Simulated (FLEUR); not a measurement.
# FeSb: cost and accuracy of the k mesh

Two starts of FeSb are run at each rung of the k mesh. Which rung is enough?

Calculated with FLEUR MaX-R8.1; PBE; all-electron FLAPW, Dirac cores, scalar-relativistic bands.

The database entry behind the starting cell differs from later determinations by our own check (0.1 to 0.3 % short, probably kX units), so it need not match the best structure at ambient conditions.

## (1) The starting structure

Symmetry: P6_3/mmc, No. 194, hexagonal system. Conventional cell: a = 4.060 Å, b = 4.060 Å, c = 5.130 Å, α = 90.00°, β = 90.00°, γ = 120.00°. Nearest to Fe lie 2 Fe at 2.56 Å and 6 Sb at 2.67 Å. Sb has 6 Fe at 2.67 Å nearest. Farther neighbours are not listed.

As a file:

```xyz
4
Lattice="4.0600 0.0000 0.0000 -2.0300 3.5161 0.0000 0.0000 0.0000 5.1300" Properties=species:S:1:pos:R:3 pbc="T T T"
Fe    0.0000    0.0000    0.0000
Fe    0.0000    0.0000    2.5650
Sb    0.0000    2.3440    1.2825
Sb    2.0300    1.1720    3.8475
```

## (2) Rung 1 (mesh 4×4×2), start ferro ++

The ladder starts at a coarse mesh; cost grows with the number of points.

inpgen writes inp.xml from crystal.txt; cutoffs, mixing, functional, smearing and local orbitals are then set in the file. The k list default-1 (kpts.xml, not shown) is a Γ-centred 4×4×2 mesh; where the ranks do not divide the number of points, some are split in two of half the weight.

inp.xml

```
<?xml version="1.0" encoding="UTF-8" standalone="no"?>
<fleurInput fleurInputVersion="0.39">
   <comment>
      FeSb
   </comment>
   <calculationSetup>
      <cutoffs Kmax="3.6" Gmax="10.8" GmaxXC="10.8" numbands="0"/>
      <scfLoop itmax="90" minDistance="0.00002" maxIterBroyd="15" imix="Anderson" alpha="0.05" precondParam="0.0" spinf="2.0" sdNocoIR="T"/>
      <coreElectrons ctail="T" frcor="F" kcrel="0" coretail_lmax="0"/>
      <xcFunctional name="pbe" relativisticCorrections="F"/>
      <magnetism jspins="2"/>
      <soc l_soc="F" theta="0.0" phi="0.0" spav="F"/>
      <expertModes spex="0" secvar="F"/>
      <geometryOptimization l_f="F" forcealpha="1.0" forcemix="BFGS" epsdisp="0.00001" epsforce="0.00001"/>
      <ldaU l_linMix="F" mixParam="0.05" spinf="1.0"/>
   </calculationSetup>
   <cell>
      <bzIntegration valenceElectrons="62.0" mode="hist" fermiSmearingEnergy="0.00183747">
         <kPointListSelection listName="default-1"/>
         <xi:include xmlns:xi="http://www.w3.org/2001/XInclude" href="kpts.xml"> </xi:include>
      </bzIntegration>
      <xi:include xmlns:xi="http://www.w3.org/2001/XInclude" href="sym.xml"> </xi:include>
      <bulkLattice scale="1.0">
         <bravaisMatrix>
            <row-1>    7.6722880659137935     0.0000000000000000     0.0000000000000000</row-1>
            <row-2>   -3.8361440329568968     6.6443963702294768     0.0000000000000000</row-2>
            <row-3>    0.0000000000000000     0.0000000000000000     9.6942950191980000</row-3>
         </bravaisMatrix>
      </bulkLattice>
   </cell>
   <atomSpecies>
      <species name="Iron (Fe) 2.800" element="Fe" atomicNumber="26">
         <mtSphere radius="2.36" gridPoints="781" logIncrement="0.016"/>
         <atomicCutoffs lmax="8" lnonsphr="6"/>
         <electronConfig flipSpins="F">
            <coreConfig>(1s1/2) (2s1/2) (2p1/2) (2p3/2)</coreConfig>
            <valenceConfig>(3s1/2) (3p1/2) (3p3/2) (4s1/2) (3d3/2) (3d5/2)</valenceConfig>
            <stateOccupation state="(3d3/2)" spinUp="1.4" spinDown="1.0"/>
            <stateOccupation state="(3d5/2)" spinUp="3.0" spinDown="0.6"/>
         </electronConfig>
         <energyParameters s="4" p="4" d="3" f="4"/>
         <lo type="SCLO" l="0" n="3" eDeriv="0"/>
         <lo type="SCLO" l="1" n="3" eDeriv="0"/>
      </species>
      <species name="Antimony (Sb)" element="Sb" atomicNumber="51">
         <mtSphere radius="2.56" gridPoints="847" logIncrement="0.015"/>
         <atomicCutoffs lmax="10" lnonsphr="8"/>
         <electronConfig flipSpins="F">
            <coreConfig>(1s1/2) (2s1/2) (2p1/2) (2p3/2) (3s1/2) (3p1/2) (3p3/2) (4s1/2) (3d3/2) (3d5/2) (4p1/2) (4p3/2)</coreConfig>
            <valenceConfig>(5s1/2) (4d3/2) (4d5/2) (5p1/2) (5p3/2)</valenceConfig>
            <stateOccupation state="(5p1/2)" spinUp="0.500000" spinDown="0.500000"/>
            <stateOccupation state="(5p3/2)" spinUp="1.000000" spinDown="1.000000"/>
         </electronConfig>
         <energyParameters s="5" p="5" d="5" f="4"/>
         <lo type="SCLO" l="2" n="4" eDeriv="0"/>
      </species>
   </atomSpecies>
   <atomGroups>
      <atomGroup species="Iron (Fe) 2.800">
         <relPos label="                   1">.0000000000 .0000000000 .0000000000</relPos>
         <relPos label="                   2">.0000000000 .0000000000 1.000/2.000</relPos>
         <force calculate="T" relaxXYZ="TTT"/>
      </atomGroup>
      <atomGroup species="Antimony (Sb)">
         <relPos label="                   3">1.000/3.000 -1.000/3.000 1.000/4.000</relPos>
         <relPos label="                   4">-1.000/3.000 1.000/3.000 -1.000/4.000</relPos>
         <force calculate="T" relaxXYZ="TTT"/>
      </atomGroup>
   </atomGroups>
   <output dos="F" band="F" slice="F">
      <bandDOS minEnergy="-.5*Htr" maxEnergy="0.5*Htr" sigma="0.015" storeEVData="T"/>
      <plotting iplot="0" polar="F">
         <plot TwoD="T" vec1="  1.0  0.0  0.0" vec2="  0.0  1.0  0.0" vec3="  0.0  0.0  1.0" zero="  0.0  0.0  0.0" file="plot"/>
      </plotting>
      <moessbauerParams electricFieldGradient="F" isomerShift="F" coreHyperfine="F" valenceHyperfine="F"/>
   </output>
</fleurInput>
```

crystal.txt

```
FeSb
&input film=F cartesian=F /
4.06000000002  0.00000000000  0.00000000000
-2.03000000001  3.51606313938  0.00000000000
0.00000000000  0.00000000000  5.13000000000
1.8897261246
1.0 1.0 1.0

4
26 0.00000000000  0.00000000000  0.00000000000 : 2.800
26 0.00000000000  0.00000000000  0.50000000000 : 2.800
51 0.33333333333  0.66666666667  0.25000000000
51 0.66666666667  0.33333333333  0.75000000000

&kpt div1=4 div2=4 div3=2 gamma=T /
```

On the command line:

```console
> OMP_NUM_THREADS=1 inpgen -f crystal.txt > inpgen.log  # inp.xml is then edited as shown
> OMP_NUM_THREADS=1 mpirun -n 4 fleur_MPI > fleur.log
```

What it wrote:

```text
Welcome to FLEUR        (www.flapw.de)
      MaX-Release 8.1          (www.max-centre.eu)

 ========== k-point set info ==========
 Selected k-point list: default-1
 k-point list type: mesh
 4 x 4 x 2
 Number of k points: 8

 ------------Calculation Setup---------------------------
 Number of MPI-tasks      :            4
 Number of PE/node        :            4
 Number of OMP-threads    :            1
 k-points in parallel     :            4
 pe's per k-point         :            1
 No of k-point loops      :            2
 Eigenvalue solver        :       lapack
 Number of basis functions:          442
 Approximate size of matrices (H+S) per k-point:         0.003 GB
 --------------------------------------------------------
 Iteration:     1   Distance:      17.19598616 me/bohr^3
 Iteration:     2   Distance:      12.75997448 me/bohr^3
 Iteration:     3   Distance:      11.05605980 me/bohr^3
 Iteration:     4   Distance:      10.82775350 me/bohr^3
 Iteration:     5   Distance:       5.16501952 me/bohr^3
 Iteration:     6   Distance:       5.15833527 me/bohr^3
 Iteration:     7   Distance:       2.78008041 me/bohr^3
 Iteration:     8   Distance:       2.69455868 me/bohr^3
 Iteration:     9   Distance:       1.21422169 me/bohr^3
 Iteration:    10   Distance:       1.85951901 me/bohr^3
 Iteration:    11   Distance:       0.48602534 me/bohr^3
 Iteration:    12   Distance:       0.50135831 me/bohr^3
 Iteration:    13   Distance:       0.25730368 me/bohr^3
 Iteration:    14   Distance:       0.21748521 me/bohr^3
 Iteration:    15   Distance:       0.01077815 me/bohr^3
 Iteration:    16   Distance:       0.01036058 me/bohr^3
 Iteration:    17   Distance:       0.00912927 me/bohr^3
 Iteration:    18   Distance:       0.00303730 me/bohr^3
 Iteration:    19   Distance:       0.00155146 me/bohr^3
 Iteration:    20   Distance:       0.00035714 me/bohr^3
 Iteration:    21   Distance:       0.00032663 me/bohr^3
 Iteration:    22   Distance:       0.00020403 me/bohr^3
 Iteration:    23   Distance:       0.00005153 me/bohr^3
 Iteration:    24   Distance:       0.00006370 me/bohr^3
 Iteration:    25   Distance:       0.00001487 me/bohr^3

 ********************************************************************
 Run finished successfully
 Stop message:
   all done
 ********************************************************************

--- out.xml (last complete iteration) ---
<iteration numberForCurrentRun="   25" overallNumber="   25">
         [... left out ...]
         <bandgap value="0.0000000000" units="eV"/>
         <sumValenceSingleParticleEnergies value="-39.4994976604" units="Htr"/>
         <FermiEnergy value="0.3393195563" units="Htr"/>
         <valenceDensity>
            <mtCharges spin="1">
               <mtCharge atomType="1" total="8.4089959" s="1.1905564" p="3.1831903" d="4.0242559" f="0.0088690"/>
               <mtCharge atomType="2" total="6.4497128" s="0.6536161" p="0.7400439" d="5.0312539" f="0.0195225"/>
            </mtCharges>
            <mtCharges spin="2">
               <mtCharge atomType="1" total="6.6593886" s="1.1733882" p="3.1786505" d="2.2966320" f="0.0087970"/>
               <mtCharge atomType="2" total="6.5349466" s="0.6469656" p="0.8354225" d="5.0330320" f="0.0157126"/>
            </mtCharges>
            <spinDependentCharge spin="1" total="32.6161591" interstitial="2.8987418" mtSpheres="29.7174173"/>
            <spinDependentCharge spin="2" total="29.3838409" interstitial="2.9951705" mtSpheres="26.3886704"/>
            <totalCharge value="62.0000000000"/>
         </valenceDensity>
         [... left out ...]
         <magneticMomentsInMTSpheres units="muBohr">
            <globalMagMoment atomType="1" vec="0.00000   0.00000   1.74961"/>
            <localMagMoment atomType="1" vec="0.00000   0.00000   1.74961"/>
            <globalMagMoment atomType="2" vec="0.00000   0.00000  -0.08523"/>
            <localMagMoment atomType="2" vec="0.00000   0.00000  -0.08523"/>
         </magneticMomentsInMTSpheres>
         [... left out ...]
         <totalEnergy value="   -15512.8862285382" units="Htr">
            <sumOfEigenvalues value="    -9312.8515693410">
               <coreElectrons value="-9273.3520716805"/>
               <valenceElectrons value="-39.4994976604"/>
            </sumOfEigenvalues>
            <densityCoulombPotentialIntegral value="-24985.5716303086"/>
            <densityEffectivePotentialIntegral value="-25576.6521100905"/>
            <chargeDenXCDenIntegral value="-453.4828686001"/>
            <FockExchangeEnergyValence value="0.0000000000"/>
            <FockExchangeEnergyCore value="0.0000000000"/>
         [... left out ...]
            <tkbTimesEntropy value="0.0014015298"/>
            <freeEnergy value="-15512.8876300679"/>
            <extrapolationTo0K value="-15512.8869293030"/>
         </totalEnergy>
         <densityConvergence units="me/bohr^3">
            <chargeDensity spin="1" distance="0.0000076491"/>
            <chargeDensity spin="2" distance="0.0000076783"/>
            <overallChargeDensity distance="0.0000037359"/>
            <spinDensity distance="0.0000148652"/>
         </densityConvergence>
      </iteration>
```

Run time: 11 s. Hardware: 4 MPI ranks of AMD EPYC 9R45, shared host; peak memory 0.29 GiB.

Spin moment in the muffin-tin sphere by atom:

```
atom  spin moment in the muffin-tin sphere (μB)
 Fe1                                       1.75
 Fe2                                       1.75
 Sb3                                      -0.09
 Sb4                                      -0.09
```

This step gave:

```
free energy                                                       : -422127.1771 eV
program's band gap on this mesh (in a metal only a level spacing) : 0 eV
magnetization                                                     : 3.232 μB
final state                                                       : ferromagnetic, with opposed induced moments
```

After 25 cycles the largest moment stands at 1.75 μB.

## (3) Rung 1 (mesh 4×4×2), start antiferro +-

The second start gives the energy difference between the two end states, the quantity that is followed up the ladder.

inp.xml, as its differences from that of step 2:

```diff
@@ -44,2 +44,15 @@
       </species>
+      <species name="Iron (Fe) -2.800" element="Fe" atomicNumber="26">
+         <mtSphere radius="2.36" gridPoints="781" logIncrement="0.016"/>
+         <atomicCutoffs lmax="8" lnonsphr="6"/>
+         <electronConfig flipSpins="F">
+            <coreConfig>(1s1/2) (2s1/2) (2p1/2) (2p3/2)</coreConfig>
+            <valenceConfig>(3s1/2) (3p1/2) (3p3/2) (4s1/2) (3d3/2) (3d5/2)</valenceConfig>
+            <stateOccupation state="(3d3/2)" spinUp="1.0" spinDown="1.4"/>
+            <stateOccupation state="(3d5/2)" spinUp="0.6" spinDown="3.0"/>
+         </electronConfig>
+         <energyParameters s="4" p="4" d="3" f="4"/>
+         <lo type="SCLO" l="0" n="3" eDeriv="0"/>
+         <lo type="SCLO" l="1" n="3" eDeriv="0"/>
+      </species>
       <species name="Antimony (Sb)" element="Sb" atomicNumber="51">
@@ -60,2 +73,5 @@
          <relPos label="                   1">.0000000000 .0000000000 .0000000000</relPos>
+         <force calculate="T" relaxXYZ="TTT"/>
+      </atomGroup>
+      <atomGroup species="Iron (Fe) -2.800">
          <relPos label="                   2">.0000000000 .0000000000 1.000/2.000</relPos>
```

crystal.txt, as its differences from that of step 2:

```diff
@@ -10,3 +10,3 @@
 26 0.00000000000  0.00000000000  0.00000000000 : 2.800
-26 0.00000000000  0.00000000000  0.50000000000 : 2.800
+26 0.00000000000  0.00000000000  0.50000000000 : -2.800
 51 0.33333333333  0.66666666667  0.25000000000
```

What it wrote:

```text
[banner, memory and clock lines left out]
Welcome to FLEUR        (www.flapw.de)
      MaX-Release 8.1          (www.max-centre.eu)

 ========== k-point set info ==========
 Selected k-point list: default-1
 k-point list type: mesh
 4 x 4 x 2
 Number of k points: 8

 [... set-up left out ...]
 Iteration:     1   Distance:      19.11101561 me/bohr^3
 Iteration:     2   Distance:      15.87440794 me/bohr^3
 Iteration:     3   Distance:      12.35519792 me/bohr^3
 Iteration:     4   Distance:      11.67298720 me/bohr^3
 Iteration:     5   Distance:       5.67777720 me/bohr^3
 Iteration:     6   Distance:       3.13303189 me/bohr^3
 Iteration:     7   Distance:       2.34484254 me/bohr^3
 Iteration:     8   Distance:       2.28510113 me/bohr^3
[... lines left out ...]
[... 40 iterations left out ...]
[... lines left out ...]
 Iteration:    55   Distance:       0.00011327 me/bohr^3
 Iteration:    56   Distance:       0.00008636 me/bohr^3
 Iteration:    57   Distance:       0.00002749 me/bohr^3
 Iteration:    58   Distance:       0.00002349 me/bohr^3
 Iteration:    59   Distance:       0.00002451 me/bohr^3
 Iteration:    60   Distance:       0.00001923 me/bohr^3

 ********************************************************************
 Run finished successfully
 Stop message:
   all done
 ********************************************************************

--- out.xml (last complete iteration) ---
<iteration numberForCurrentRun="   60" overallNumber="   60">
         [... left out ...]
         <bandgap value="0.0137572889" units="eV"/>
         <sumValenceSingleParticleEnergies value="-39.4874238218" units="Htr"/>
         <FermiEnergy value="0.3400741276" units="Htr"/>
         [... left out ...]
         <magneticMomentsInMTSpheres units="muBohr">
            <globalMagMoment atomType="1" vec="0.00000   0.00000   0.87797"/>
            <globalMagMoment atomType="2" vec="0.00000   0.00000  -0.87797"/>
            <globalMagMoment atomType="3" vec="0.00000   0.00000   0.00000"/>
         </magneticMomentsInMTSpheres>
         [... left out ...]
         <totalEnergy value="   -15512.8734762195" units="Htr">
            <sumOfEigenvalues value="    -9313.0696571153">
               <coreElectrons value="-9273.5822332935"/>
               <valenceElectrons value="-39.4874238218"/>
            </sumOfEigenvalues>
         [... left out ...]
            <freeEnergy value="-15512.8756814580"/>
            <extrapolationTo0K value="-15512.8745788387"/>
         </totalEnergy>
         <densityConvergence units="me/bohr^3">
            <chargeDensity spin="1" distance="0.0000132934"/>
            <chargeDensity spin="2" distance="0.0000078617"/>
            <overallChargeDensity distance="0.0000103545"/>
            <spinDensity distance="0.0000192308"/>
         </densityConvergence>
      </iteration>
```

Run time: 27 s. Hardware: 4 MPI ranks; peak memory 0.36 GiB.

Spin moment in the muffin-tin sphere by atom:

```
atom  spin moment in the muffin-tin sphere (μB)
 Fe1                                      0.878
 Fe2                                     -0.878
 Sb3                                      0.000
 Sb4                                      0.000
```

Read from the output:

| Property | Result |
| --- | --- |
| free energy | -422126.8520 eV |
| program's band gap on this mesh (in a metal only a level spacing) | 0.01376 eV |
| magnetization | 0 μB |
| final state | antiferromagnetic |

This start lies +162.6 meV a seeded atom from the first; its largest moment is 0.878 μB.

## (4) Rung 2 (mesh 4×4×4), start ferro ++

The k list default-1 (kpts.xml, not shown) is a Γ-centred 4×4×4 mesh.

inp.xml, as its differences from that of step 3:

```diff
@@ -44,15 +44,2 @@
       </species>
-      <species name="Iron (Fe) -2.800" element="Fe" atomicNumber="26">
-         <mtSphere radius="2.36" gridPoints="781" logIncrement="0.016"/>
-         <atomicCutoffs lmax="8" lnonsphr="6"/>
-         <electronConfig flipSpins="F">
-            <coreConfig>(1s1/2) (2s1/2) (2p1/2) (2p3/2)</coreConfig>
-            <valenceConfig>(3s1/2) (3p1/2) (3p3/2) (4s1/2) (3d3/2) (3d5/2)</valenceConfig>
-            <stateOccupation state="(3d3/2)" spinUp="1.0" spinDown="1.4"/>
-            <stateOccupation state="(3d5/2)" spinUp="0.6" spinDown="3.0"/>
-         </electronConfig>
-         <energyParameters s="4" p="4" d="3" f="4"/>
-         <lo type="SCLO" l="0" n="3" eDeriv="0"/>
-         <lo type="SCLO" l="1" n="3" eDeriv="0"/>
-      </species>
       <species name="Antimony (Sb)" element="Sb" atomicNumber="51">
@@ -73,5 +60,2 @@
          <relPos label="                   1">.0000000000 .0000000000 .0000000000</relPos>
-         <force calculate="T" relaxXYZ="TTT"/>
-      </atomGroup>
-      <atomGroup species="Iron (Fe) -2.800">
          <relPos label="                   2">.0000000000 .0000000000 1.000/2.000</relPos>
```

crystal.txt, as its differences from that of step 3:

```diff
@@ -10,3 +10,3 @@
 26 0.00000000000  0.00000000000  0.00000000000 : 2.800
-26 0.00000000000  0.00000000000  0.50000000000 : -2.800
+26 0.00000000000  0.00000000000  0.50000000000 : 2.800
 51 0.33333333333  0.66666666667  0.25000000000
@@ -14,2 +14,2 @@
 
-&kpt div1=4 div2=4 div3=2 gamma=T /
+&kpt div1=4 div2=4 div3=4 gamma=T /
```

What it wrote:

```text
[banner, memory and clock lines left out]
Welcome to FLEUR        (www.flapw.de)
      MaX-Release 8.1          (www.max-centre.eu)

 ========== k-point set info ==========
 Selected k-point list: default-1
 k-point list type: mesh
 4 x 4 x 4
 Number of k points: 12

 [... set-up left out ...]
 Iteration:     1   Distance:      17.83084487 me/bohr^3
 Iteration:     2   Distance:      12.95250768 me/bohr^3
 Iteration:     3   Distance:       8.57832273 me/bohr^3
 Iteration:     4   Distance:       8.68207999 me/bohr^3
 Iteration:     5   Distance:       3.70602447 me/bohr^3
[...]
<sumOfEigenvalues value="    -9312.9902195037">
               <coreElectrons value="-9273.4578322861"/>
               <valenceElectrons value="-39.5323872176"/>
            </sumOfEigenvalues>
         [... left out ...]
            <freeEnergy value="-15512.8855690654"/>
            <extrapolationTo0K value="-15512.8848184192"/>
         </totalEnergy>
         <densityConvergence units="me/bohr^3">
            <chargeDensity spin="1" distance="0.0000030819"/>
            <chargeDensity spin="2" distance="0.0000032398"/>
            <overallChargeDensity distance="0.0000040318"/>
            <spinDensity distance="0.0000048717"/>
         </densityConvergence>
      </iteration>
```

It took 25 s on 4 MPI ranks; peak memory 0.29 GiB; 99 s of CPU time.

Read from the output:

```yaml
free_energy: -422127.1210 eV
program_s_band_gap_on_this_mesh_in_a_metal_only_a_level_spacing: 0.01125 eV
magnetization: 2.682 μB
final_state: ferromagnetic, with opposed induced moments
largest_moment: 1.488 μB
```

The largest moment moves by -0.26 μB from rung 1, at 2.3 times its CPU time.

[end of part 1 of 3]

[Logs and program files are shortened in this print: banners, set-up blocks, solver, clock and traceback lines can be left out without a mark of their own.]

[Logs are printed without paths, hosts, clocks, repeated set-up lines and the standing remarks that a program may print on its own settings, such as how far it seeks lower states.]

[Hosts, paths, dates, database ids (printed as entryN), source tags and the programs' standing remarks are cut or masked in the printed files.]

[Where a cell is said to come from a database of computed structures, the database is the Materials Project.]
